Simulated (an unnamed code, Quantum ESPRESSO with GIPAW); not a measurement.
## 29Si NMR of Si, calculated

Aim: the magnetic shielding of every site in Si.

Method: DFT, PBEsol, plane-wave PAW (pslibrary 1.0.0 recipes), scalar-relativistic, GIPAW; a patched development version of the program, in Quantum ESPRESSO with GIPAW 8.0dev (patched build).

This is not the structure that Si takes at ambient pressure and room temperature (diamond type); it is a model or a phase of other conditions.

### Step 1. The starting structure

Symmetry: I-43m, No. 217, cubic system. The conventional cell has a = 10.051 Å, b = 10.051 Å, c = 10.051 Å, α = 90.00°, β = 90.00°, γ = 90.00°. Si has 4 Si at 2.36 Å nearest. Nearest to Si lie 4 Si at 2.34 to 2.36 Å. Nearest to Si lie 4 Si at 2.36 Å. Si has 4 Si at 2.34 to 2.40 Å nearest.

The cell is a computed entry of the Materials Project; it need not be the form that is stable at ambient conditions.

A relaxation of the atoms beforehand (Quantum ESPRESSO with GIPAW) moved none by more than 0.003 Å.

### Step 2. The SCF step

The shielding is a linear response of the occupied states, which this run provides. It is converged far beyond what an energy needs, since the response uses the wavefunctions themselves. No empty states are asked for: the response is solved without them. The mesh has a spacing of 0.18 Å⁻¹ at most. The PAW files were made with ld1.x from the pslibrary 1.0.0 recipes, with GIPAW reconstruction switched on.

scf.in

```
&control
  calculation = 'scf'
  prefix = 'x'
  outdir = './tmp/'
  pseudo_dir = './'
/
&system
  ibrav = 0
  nat = 23
  ntyp = 1
  ecutwfc = 55
  ecutrho = 330
  nbnd = 46
/
&electrons
  conv_thr = 1.0d-10
  mixing_beta = 0.7
  electron_maxstep = 100
/
ATOMIC_SPECIES
  Si 28.085 Si.pbesol-n-kjpaw_psl.1.0.0-gipaw.UPF
CELL_PARAMETERS angstrom
  -5.02529467 5.02529467 5.02529467
  5.02529467 -5.02529467 5.02529467
  5.02529467 5.02529467 -5.02529467
ATOMIC_POSITIONS crystal
  Si 0.50000000 0.75000000 0.25000000
  Si 0.50000000 0.25000000 0.75000000
  Si 0.25000000 0.50000000 0.75000000
  Si 0.75000000 0.50000000 0.25000000
  Si 0.75000000 0.25000000 0.50000000
  Si 0.25000000 0.75000000 0.50000000
  Si 0.00000000 0.00000000 0.27126527
  Si -0.00000000 0.27126527 -0.00000000
  Si 0.27126527 -0.00000000 0.00000000
  Si 0.72873473 0.72873473 0.72873473
  Si -0.00000000 -0.00000000 -0.00000000
  Si 0.72758706 0.16899100 0.72758706
  Si 0.44140394 -0.00000000 0.27241294
  Si 0.27241294 -0.00000000 0.44140394
  Si 0.55859606 0.83100900 0.55859606
  Si 0.27241294 0.44140394 0.00000000
  Si 0.44140394 0.27241294 -0.00000000
  Si 0.72758706 0.72758706 0.16899100
  Si 0.00000000 0.27241294 0.44140394
  Si 0.55859606 0.55859606 0.83100900
  Si -0.00000000 0.44140394 0.27241294
  Si 0.16899100 0.72758706 0.72758706
  Si 0.83100900 0.55859606 0.55859606
K_POINTS automatic
  5 5 5 0 0 0
```

Started as:

```bash
> mpirun -np 8 pw.x -nk 8 -in scf.in > scf.out
```

Log:

```text
using ibrav=0 with symmetry is DISCOURAGED, use correct ibrav instead

     bravais-lattice index     =            0
     lattice parameter (alat)  =      16.4483  a.u.
     unit-cell volume          =    3425.6358 (a.u.)^3
     number of atoms/cell      =           23
     number of atomic types    =            1
     number of electrons       =        92.00
     number of Kohn-Sham states=           46
     kinetic-energy cutoff     =      55.0000  Ry
     charge density cutoff     =     330.0000  Ry
     scf convergence threshold =      1.0E-10
     mixing beta               =       0.7000
     number of iterations used =            8  plain     mixing
     Exchange-correlation= SLA-PW-PSX-PSC
                           (   1   4  10   8   0   0   0)
[...]
Si                4.00    28.08500     Si( 1.00)

     24 Sym. Ops. (no inversion) found
[...]
number of k points=    10
[...]
Dense  grid:   346867 G-vectors     FFT dimensions: (  96,  96,  96)

     Smooth grid:   189073 G-vectors     FFT dimensions: (  80,  80,  80)

     Initial potential from superposition of free atoms

     starting charge      91.9876, renormalised to      92.0000
     Starting wfcs are   92 randomized atomic wfcs

     Self-consistent Calculation

     iteration #  1     ecut=    55.00 Ry     beta= 0.70
     Davidson diagonalization with overlap
     ethr =  1.00E-02,  avg # of iterations =  2.0

     Threshold (ethr) on eigenvalues was too large:
     Diagonalizing with lowered threshold

     Davidson diagonalization with overlap
     ethr =  6.81E-04,  avg # of iterations =  2.0

     total energy              =   -1049.44753089 Ry
     estimated scf accuracy    <       0.68590586 Ry

     iteration #  2     ecut=    55.00 Ry     beta= 0.70
     Davidson diagonalization with overlap
     ethr =  7.46E-04,  avg # of iterations =  2.0

     total energy              =   -1049.50424359 Ry
     estimated scf accuracy    <       0.04368572 Ry

     iteration #  3     ecut=    55.00 Ry     beta= 0.70
[...]
total energy              =   -1049.51543146 Ry
     estimated scf accuracy    <       0.01104499 Ry

[...]
total energy              =   -1049.51947443 Ry
[...]
iteration # 15     ecut=    55.00 Ry     beta= 0.70
     Davidson diagonalization with overlap
     ethr =  1.76E-13,  avg # of iterations =  3.1

     total energy              =   -1049.51947443 Ry
     estimated scf accuracy    <          2.3E-10 Ry

     iteration # 16     ecut=    55.00 Ry     beta= 0.70
     Davidson diagonalization with overlap
     ethr =  1.76E-13,  avg # of iterations =  3.4

     End of self-consistent calculation
     [one-electron energies left out]

!    total energy              =   -1049.51947443 Ry
     total all-electron energy =    -13317.308684 Ry
     estimated scf accuracy    <          1.4E-12 Ry

     The total energy is the sum of the following terms:
     one-electron contribution =      36.09306311 Ry
     hartree contribution      =      24.14452064 Ry
     xc contribution           =    -139.42248711 Ry
     ewald contribution        =    -174.92349078 Ry
     one-center paw contrib.   =    -795.41108029 Ry

     convergence has been achieved in  16 iterations
[...]
JOB DONE.
```

The job ended after 3.1 min (8 MPI ranks of Arm Neoverse V2, shared host; peak memory 4.5 GiB).

It converged in 16 cycles to an estimated accuracy of 1e-12 Ry, on 10 irreducible k-points.

### Step 3. Shieldings

A uniform field breaks periodicity, so gipaw.x applies it as a wave of small q and takes the limit. It solves for the first-order states, builds the induced current and gets the field at each nucleus by Biot–Savart; the PAW spheres add what the smooth waves miss near the nuclei. pawproj makes the reconstruction use the PAW data sets' own projectors.

nmr.in

```
&inputgipaw
  job = 'nmr'
  prefix = 'x'
  tmp_dir = './tmp/'
  restart_mode = 'from_scratch'
  verbosity = 'low'
  q_gipaw = 0.01
  spline_ps = .true.
  conv_threshold = 1.0d-11
  use_nmr_macroscopic_shape = .false.
  pawproj(1) = .true.
/
```

Started as:

```bash
> mpirun -np 8 gipaw.x -in nmr.in > nmr.out
```

Log:

```text
[banner, memory and clock lines left out]
[a note of our patched build left out]

     Parallelizing q-star over 1 images

     IMPORTANT: XC functional enforced from input :
     Exchange-correlation= PBESOL
                           (   1   4  10   8   0   0   0)
     Any further DFT definition will be discarded
     Please, verify this is what you really want

[...]
alpha_pv=     22.5482 eV

     spline_ps is .false., expect some extrapolation errors

     q-space interpolation up to    66.00 Rydberg

     GIPAW job: nmr
     NMR macroscopic correction: no
[...]
Computing the magnetic susceptibility     isolve=0    ethr=  0.1000E-10
     Starting from scratch
     k-point #    1 of    10      pool #  1    cpu time:       1.2
[...]
End of magnetic susceptibility calculation

     f-sum rule (1st term):
           -94.9317          0.0000         -0.0000
             0.0000        -94.9317          0.0000
            -0.0000         -0.0000        -94.9317

     f-sum rule (2nd term):
            -0.5403          0.0000          0.0000
             0.0000         -0.5403          0.0000
             0.0000          0.0000         -0.5403

     f-sum rule (should be   -95.4721):
           -95.4720          0.0000         -0.0000
             0.0000        -95.4720          0.0000
            -0.0000         -0.0000        -95.4720

[... susceptibilities left out ...]
     Contributions to the NMR chemical shifts: -------------------------------

     Macroscopic shape contribution in ppm:                    0.00
             0.0000          0.0000          0.0000
             0.0000          0.0000          0.0000
             0.0000          0.0000          0.0000

     Core contribution in ppm:

     Atom  1  Si  pos: (  0.288675 -0.000000  0.577350)  core sigma:         836.91
     Atom  2  Si  pos: (  0.288675  0.577350  0.000000)  core sigma:         836.91
     Atom  3  Si  pos: (  0.577350  0.288675  0.000000)  core sigma:         836.91
     Atom  4  Si  pos: (  0.000000  0.288675  0.577350)  core sigma:         836.91
     Atom  5  Si  pos: (  0.000000  0.577350  0.288675)  core sigma:         836.91
     Atom  6  Si  pos: (  0.577350 -0.000000  0.288675)  core sigma:         836.91
     Atom  7  Si  pos: (  0.156615  0.156615 -0.156615)  core sigma:         836.91
     Atom  8  Si  pos: (  0.156615 -0.156615  0.156615)  core sigma:         836.91
     Atom  9  Si  pos: ( -0.156615  0.156615  0.156615)  core sigma:         836.91
     Atom 10  Si  pos: (  0.420735  0.420735  0.420735)  core sigma:         836.91
[...]
Atom 22  Si  pos: (  0.742578  0.097567  0.097567)  core sigma:         836.91
     Atom 23  Si  pos: (  0.165228  0.479783  0.479783)  core sigma:         836.91

     Bare contribution in ppm:

     Atom  1  Si  pos: (  0.288675 -0.000000  0.577350)  bare sigma:          -8.37
[...]
Atom  2  Si  pos: (  0.288675  0.577350  0.000000)  bare sigma:          -8.37
[...]
Atom  3  Si  pos: (  0.577350  0.288675  0.000000)  bare sigma:          -8.37
[...]
Atom  4  Si  pos: (  0.000000  0.288675  0.577350)  bare sigma:          -8.37
[...]
Atom  5  Si  pos: (  0.000000  0.577350  0.288675)  bare sigma:          -8.37
[...]
Atom  6  Si  pos: (  0.577350 -0.000000  0.288675)  bare sigma:          -8.37
[...]
Atom  7  Si  pos: (  0.156615  0.156615 -0.156615)  bare sigma:          -5.07
[...]
Atom  8  Si  pos: (  0.156615 -0.156615  0.156615)  bare sigma:          -5.07
[...]
Atom  9  Si  pos: ( -0.156615  0.156615  0.156615)  bare sigma:          -5.07
[...]
Atom 10  Si  pos: (  0.420735  0.420735  0.420735)  bare sigma:          -5.07
[...]
Atom 22  Si  pos: (  0.742578  0.097567  0.097567)  bare sigma:         -12.44
[...]
Atom 23  Si  pos: (  0.165228  0.479783  0.479783)  bare sigma:         -12.44
[...]
Diamagnetic contribution in ppm:

     Atom  1  Si  pos: (  0.288675 -0.000000  0.577350)  dia sigma:           1.74
[...]
Atom  2  Si  pos: (  0.288675  0.577350  0.000000)  dia sigma:           1.74
[...]
Atom  3  Si  pos: (  0.577350  0.288675  0.000000)  dia sigma:           1.74
[...]
Atom  4  Si  pos: (  0.000000  0.288675  0.577350)  dia sigma:           1.74
[...]
Atom  5  Si  pos: (  0.000000  0.577350  0.288675)  dia sigma:           1.74
[...]
Atom  6  Si  pos: (  0.577350 -0.000000  0.288675)  dia sigma:           1.74
[...]
Atom  7  Si  pos: (  0.156615  0.156615 -0.156615)  dia sigma:           1.79
[...]
Atom  8  Si  pos: (  0.156615 -0.156615  0.156615)  dia sigma:           1.79
[...]
Atom  9  Si  pos: ( -0.156615  0.156615  0.156615)  dia sigma:           1.79
[...]
Atom 10  Si  pos: (  0.420735  0.420735  0.420735)  dia sigma:           1.79
[...]
Paramagnetic US occ-occ contribution in ppm:

     Atom  1  Si  pos: (  0.288675 -0.000000  0.577350)  para_oo sigma:          -1.14
[...]
Atom  2  Si  pos: (  0.288675  0.577350  0.000000)  para_oo sigma:          -1.14
[...]
Atom  3  Si  pos: (  0.577350  0.288675  0.000000)  para_oo sigma:          -1.14
[...]
Atom  4  Si  pos: (  0.000000  0.288675  0.577350)  para_oo sigma:          -1.14
[...]
Atom  5  Si  pos: (  0.000000  0.577350  0.288675)  para_oo sigma:          -1.14
[...]
Atom  6  Si  pos: (  0.577350 -0.000000  0.288675)  para_oo sigma:          -1.14
[...]
Atom  7  Si  pos: (  0.156615  0.156615 -0.156615)  para_oo sigma:          -1.20
[...]
Atom  8  Si  pos: (  0.156615 -0.156615  0.156615)  para_oo sigma:          -1.20
[...]
Atom  9  Si  pos: ( -0.156615  0.156615  0.156615)  para_oo sigma:          -1.20
[...]
Atom 10  Si  pos: (  0.420735  0.420735  0.420735)  para_oo sigma:          -1.20
[...]
Atom 22  Si  pos: (  0.742578  0.097567  0.097567)  para_oo sigma:          -1.09
[...]
Atom 23  Si  pos: (  0.165228  0.479783  0.479783)  para_oo sigma:          -1.09
[...]
Paramagnetic US L_R Q_R contribution in ppm:

     Atom  1  Si  pos: (  0.288675 -0.000000  0.577350)  para_lq sigma:          23.77
[...]
Atom  2  Si  pos: (  0.288675  0.577350  0.000000)  para_lq sigma:          23.77
[...]
Atom  3  Si  pos: (  0.577350  0.288675  0.000000)  para_lq sigma:          23.77
[...]
Atom  4  Si  pos: (  0.000000  0.288675  0.577350)  para_lq sigma:          23.77
[...]
Atom  5  Si  pos: (  0.000000  0.577350  0.288675)  para_lq sigma:          23.77
[...]
Atom  6  Si  pos: (  0.577350 -0.000000  0.288675)  para_lq sigma:          23.77
[...]
Atom  7  Si  pos: (  0.156615  0.156615 -0.156615)  para_lq sigma:          23.99
[...]
Atom  8  Si  pos: (  0.156615 -0.156615  0.156615)  para_lq sigma:          23.99
[...]
Atom  9  Si  pos: ( -0.156615  0.156615  0.156615)  para_lq sigma:          23.99
[...]
Atom 10  Si  pos: (  0.420735  0.420735  0.420735)  para_lq sigma:          23.99
[...]
Atom 22  Si  pos: (  0.742578  0.097567  0.097567)  para_lq sigma:          23.62
[...]
Atom 23  Si  pos: (  0.165228  0.479783  0.479783)  para_lq sigma:          23.62
[...]
Total NMR chemical shifts in ppm: ---------------------------------------
     (adopting the Simpson convention for anisotropy and asymmetry)-----------

     Atom  1  Si  pos: (  0.288675 -0.000000  0.577350)  Total sigma:         400.10
           346.7291          0.0000          0.0000
             0.0000        426.7886         42.4225
             0.0000        -42.4225        426.7886

     Si      1    anisotropy:    -80.06    eta:    0.0000
[...]
Atom  2  Si  pos: (  0.288675  0.577350  0.000000)  Total sigma:         400.10
[... its tensor is left out ...]
     Atom  3  Si  pos: (  0.577350  0.288675  0.000000)  Total sigma:         400.10
[... its tensor is left out ...]
     Atom  4  Si  pos: (  0.000000  0.288675  0.577350)  Total sigma:         400.10
[... its tensor is left out ...]
     Atom  5  Si  pos: (  0.000000  0.577350  0.288675)  Total sigma:         400.10
[... its tensor is left out ...]
     Atom  6  Si  pos: (  0.577350 -0.000000  0.288675)  Total sigma:         400.10
[... its tensor is left out ...]
     Atom  7  Si  pos: (  0.156615  0.156615 -0.156615)  Total sigma:         421.31
           421.3081         17.8351        -17.8351
            17.8351        421.3081        -17.8351
           -17.8351        -17.8351        421.3081

     Si      7    anisotropy:     53.51    eta:    0.0000
[...]
Atom  8  Si  pos: (  0.156615 -0.156615  0.156615)  Total sigma:         421.31
[... its tensor is left out ...]
     Atom  9  Si  pos: ( -0.156615  0.156615  0.156615)  Total sigma:         421.31
[... its tensor is left out ...]
     Atom 10  Si  pos: (  0.420735  0.420735  0.420735)  Total sigma:         421.31
[... its tensor is left out ...]
     Atom 11  Si  pos: (  0.000000  0.000000  0.000000)  Total sigma:         312.15
           312.1499          0.0000         -0.0000
            -0.0000        312.1499          0.0000
            -0.0000         -0.0000        312.1499

     Si     11    anisotropy:      0.00    eta:    0.0000
[...]
Atom 12  Si  pos: (  0.097567  0.742578  0.097567)  Total sigma:         347.90
           316.6738          8.6323         46.4711
            10.6557        410.3436         10.6557
            46.4711          8.6323        316.6738

     Si     12    anisotropy:   -116.54    eta:    0.7016
[...]
Atom 13  Si  pos: ( -0.097567  0.412122  0.097567)  Total sigma:         347.90
[... its tensor is left out ...]
     Atom 14  Si  pos: (  0.097567  0.412122 -0.097567)  Total sigma:         347.90
[... its tensor is left out ...]
     Atom 15  Si  pos: (  0.479783  0.165228  0.479783)  Total sigma:         347.90
[... its tensor is left out ...]
     Atom 16  Si  pos: (  0.097567 -0.097567  0.412122)  Total sigma:         347.90
[... its tensor is left out ...]
     Atom 17  Si  pos: ( -0.097567  0.097567  0.412122)  Total sigma:         347.90
[... its tensor is left out ...]
     Atom 18  Si  pos: (  0.097567  0.097567  0.742578)  Total sigma:         347.90
[... its tensor is left out ...]
     Atom 19  Si  pos: (  0.412122  0.097567 -0.097567)  Total sigma:         347.90
[... its tensor is left out ...]
     Atom 20  Si  pos: (  0.479783  0.479783  0.165228)  Total sigma:         347.90
[... its tensor is left out ...]
     Atom 21  Si  pos: (  0.412122 -0.097567  0.097567)  Total sigma:         347.90
[... its tensor is left out ...]
     Atom 22  Si  pos: (  0.742578  0.097567  0.097567)  Total sigma:         347.90
[... its tensor is left out ...]
     Atom 23  Si  pos: (  0.165228  0.479783  0.479783)  Total sigma:         347.90
[... its tensor is left out ...]
```

It took 24 min on 8 MPI ranks; peak memory 2.4 GiB; 3.2 h of CPU time.

The f-sum rule is met to 1.0e-4 of 95.5 (1.0e-4 %). Converged shieldings require that this miss be small, but a small miss does not prove them.

From the symmetric part of each tensor, with principal values σ11 ≤ σ22 ≤ σ33: σ_iso is their mean, the span is σ33 − σ11 and the skew 3(σ_iso − σ22)/span. (gipaw.x prints an anisotropy in another convention.)

```csv
site,atom no.,atoms in cell,σ_iso (ppm),span (ppm),skew
Si(1),1,6,400.1,80.1,-1.00
Si(2),7,4,421.3,53.5,1.00
Si(3),11,1,312.1,0.0,-
Si(4),12,12,347.9,143.8,-0.24
```

The macroscopic shape term is switched off. For a spherical sample the valence susceptibility of this run would add about 6 ppm to every site, a rough estimate, since the susceptibility converges slowly and lacks part of the PAW terms. Differences within the crystal don't depend on it, but shieldings of different compounds can't be compared to better than a few ppm without it.

Si(3) sits on cubic site symmetry, where the tensor must be isotropic. An axis of order three or more runs through Si(1) and Si(2), so two principal values coincide and the skew is ±1. In this run the largest span is that of Si(4) (site symmetry m), with principal values 270.2, 359.5 and 414.0 ppm.

### Step 4. From shieldings to shifts

A shielding is counted from the bare nucleus and a shift from a reference compound, with the opposite sign. A fitted line does better than one reference, as its slope takes up part of the functional's error.

To turn shieldings into shifts, lines fitted to measured solids are used. 29Si bound to N, or without O or F neighbours: δ = (333.2 − σ) / 1.054, zero at TMS, fitted to 6 measured values, from LiSiNO, Si2N2O, Si3N4 and SiC, with a scatter of 4.8 ppm r.m.s., with σ taken with the shape term of a sphere (6.5 ppm here). Kinds of site that fitted badly were split off after the misses were seen, so the scatter is that of the points kept.

Covalently bonded atoms count as neighbours within 1.18 times the sum of their radii. Otherwise a cation's neighbours lie within 1.2 times its shortest bond (1.3 for large cations, each anion's radius taken off where they differ), and an anion's are the cations that count it.

```csv
site,atom no.,atoms in cell,surroundings,bonds (Å),δ_iso (ppm)
Si(1),1,6,4 Si neighbours,2.357,-69.7
Si(2),7,4,4 Si neighbours,2.34 to 2.36,-89.8
Si(3),11,1,4 Si neighbours,2.361,13.8
Si(4),12,12,4 Si neighbours,2.34 to 2.40,-20.1
```

The 4 Si sites spread over 109.2 ppm in shielding, from Si(3) (least shielded) to Si(2).

Simulated spectrum: 29Si MAS at 8 kHz, 20 T (169.3 MHz), lines broadened by 0.8 ppm; rigid lattice, with dipolar and J couplings left out. Lines over 1.5 % of the strongest (ppm: area): 74.4: 0.05, 27.1: 0.19, 13.8: 0.13, -20.1: 1.00, -22.4: 0.04, -42.6: 0.02, -67.4: 0.24, -69.7: 0.64, -89.8: 0.47, -114.6: 0.03, -116.9: 0.06. Spinning sidebands lie 47.3 ppm apart.

At this broadening the 4 isotropic lines are resolved.

### Step 5. What came out

| Quantity | Value |
| --- | --- |
| 29Si shift | 13.8, -20.1, -69.7, -89.8 ppm |

What this shows: 29Si has 4 sites, in the ratio 1:12:6:4: Si(3) (4 Si neighbours) at a shift of 13.8, Si(4) (4 Si neighbours) at a shift of -20.1, Si(1) (4 Si neighbours) at a shift of -69.7 and Si(2) (4 Si neighbours) at a shift of -89.8 ppm. No sound run at another cutoff or mesh is at hand, so convergence rests on the f-sum rule and on experience with these files. This build of gipaw.x prints that it is not audited and that its numbers are no references by themselves. It also reports spline_ps as false although the input sets it; why was not traced. The field gradients use PAW files made for PBE.

[Banner, clock, file and message-heading lines were taken out of the pw.x and gipaw.x logs.]

[Logs are printed without paths, hosts, clocks, repeated set-up lines and the standing remarks that a program may print on its own settings, such as how far it seeks lower states.]

[Hosts, paths, dates, database ids (printed as entryN), source tags and the programs' standing remarks are cut or masked in the printed files.]

[Where no reference line passes its bar on scatter, no shift is given, so a measured shift of this compound may stand uncompared.]
